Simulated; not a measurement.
The Im polarisability per area against photon energy computed for ZnBr2 (model structure).

Computed with an electronic-structure code: DFT, PBE, plane-wave PAW, default files, scalar-relativistic, independent-particle optical response without local fields. Settings: response mesh 18×18×1, line width 0.2 eV, cutoff 420 eV, fixed occupations, geometry relaxed. Values taken over the cell's volume include its vacuum. Excitons and phonon-assisted transitions are missing, and so are local fields; PBE gaps are as a rule too small, which pulls the onset down and the polarisability up.

The Im polarisability per area, E ∥ x or y has structure finer than the step of the table below, so its rows give means over 0.5 eV, whole bins alone (the curve runs from 0 to 15 eV). Peaks (eV: height): 5.20: 4.96, 6.60: 5.46, 8.15: 3.20, 9.10: 2.84.

Im polarisability per area, E ∥ x or y against photon energy; means over each step:

```csv
photon energy (eV),"Im polarisability per area, E ∥ x or y (Å)"
3.0,1.8e-4
3.5,0.147
4.0,1.07
4.5,1.37
5.0,3.55
5.5,3.08
6.0,2.51
6.5,4.78
7.0,3.07
7.5,1.83
8.0,2.82
8.5,2.30
9.0,2.58
9.5,2.19
10.0,2.16
10.5,1.74
11.0,1.21
11.5,1.07
12.0,1.05
12.5,0.944
13.0,0.765
13.5,0.664
14.0,0.723
14.5,0.474
```

Question: What are the main numbers here, and why do they look so?

Light drives vertical transitions, so the absorption sets in only above the least direct gap, 3.54 eV, apart from the broadening. Distinct peaks of the Im polarisability per area, E ∥ x or y stand at 5.20, 6.60, 8.15 and 9.10 eV; the one at 6.6 eV is strongest. It passes 3 % of its top at 3.6 eV.

Measured cost: 23 s on 4 threads of Intel Xeon Platinum 8488C (Sapphire Rapids), shared host (SCF and optical response, PBE, ZnBr2, 3 atoms, k-mesh 7×7×1, cutoff 420 eV, dense mesh 18×18×1).

[Logs are printed without paths, hosts, clocks, repeated set-up lines and the standing remarks that a program may print on its own settings, such as how far it seeks lower states.]

[Hosts, paths, dates, database ids (printed as entryN), source tags and the programs' standing remarks are cut or masked in the printed files.]
